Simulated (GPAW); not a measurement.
# KI (Fm-3m): refractive index against wavelength

The refractive index of KI (Fm-3m) below the direct gap (3.98 eV on the mesh) is read from one computed spectrum, n = √(Re ε).

Cell: a, b, c = 4.996, 4.996, 4.996 Å (primitive vectors), 2 atoms.

Method: GPAW 26.7.0, PBE, RPA, k-mesh 9×9×9, local fields up to 50 eV, Lorentzian half width 0.15 eV.

Launch of the response step: `OMP_NUM_THREADS=1 python df.py`. The run took 7.2 min, its band step included, on 1 thread of Arm Neoverse N1, with other jobs on the host.

```
wavelength (nm)  photon energy E (eV)       n
           1310                 0.946  1.6256
           1064                 1.165  1.6299
            850                 1.459  1.6373
            700                 1.771  1.6474
            633                 1.959  1.6548
            532                 2.331       ?
            450                 2.755  1.6998
```

In the single-oscillator model n² − 1 = E₀E_d/(E₀² − E²), so 1/(n² − 1) = E₀/E_d − E²/(E₀E_d) is linear in E².

Working, on the rows shown:

| x = E² (eV²) | y = 1/(n² − 1) |
| --- | --- |
| 0.895757 | 0.6088 |
| 1.35784 | 0.603655 |
| 2.12762 | 0.594972 |
| 3.13716 | 0.583456 |
| 3.83641 | 0.575254 |
| 7.59115 | 0.529291 |

Means: x̄ = 3.1577, ȳ = 0.58257. Σ(x − x̄)(y − ȳ) = -0.3513, Σ(x − x̄)² = 29.53. Slope = -0.3513 / 29.53 = -0.01189; intercept = ȳ − slope · x̄ = 0.62013. Turned back into n, the line misses the rows shown by at most 0.00069.

Task: Predict the last column of the withheld row from the fit.

Result: At x = 5.4314 the line gives y = 0.55553, that is 1.6733. The run gave 1.6726, so the interpolation is off by 0.00075, 1.0 % of the range in the table.

Refitted with all rows, the slope is -0.01185 and the intercept 0.62008. These give E₀ = √(intercept/−slope) = 7.23 eV and E_d = E₀/intercept = 11.7 eV; E₀ is 1.8 times the direct gap. The electronic limit at long wavelengths, without lattice vibrations, is n = √(1 + 1/intercept) = 1.616. Excitons are left out; PBE gaps are as a rule too small. The values come from a sum over the points of one k-mesh and carry its error, which grows as the direct gap shrinks. Spin-orbit coupling is left out.

[Logs are printed without paths, hosts, clocks, repeated set-up lines and the standing remarks that a program may print on its own settings, such as how far it seeks lower states.]
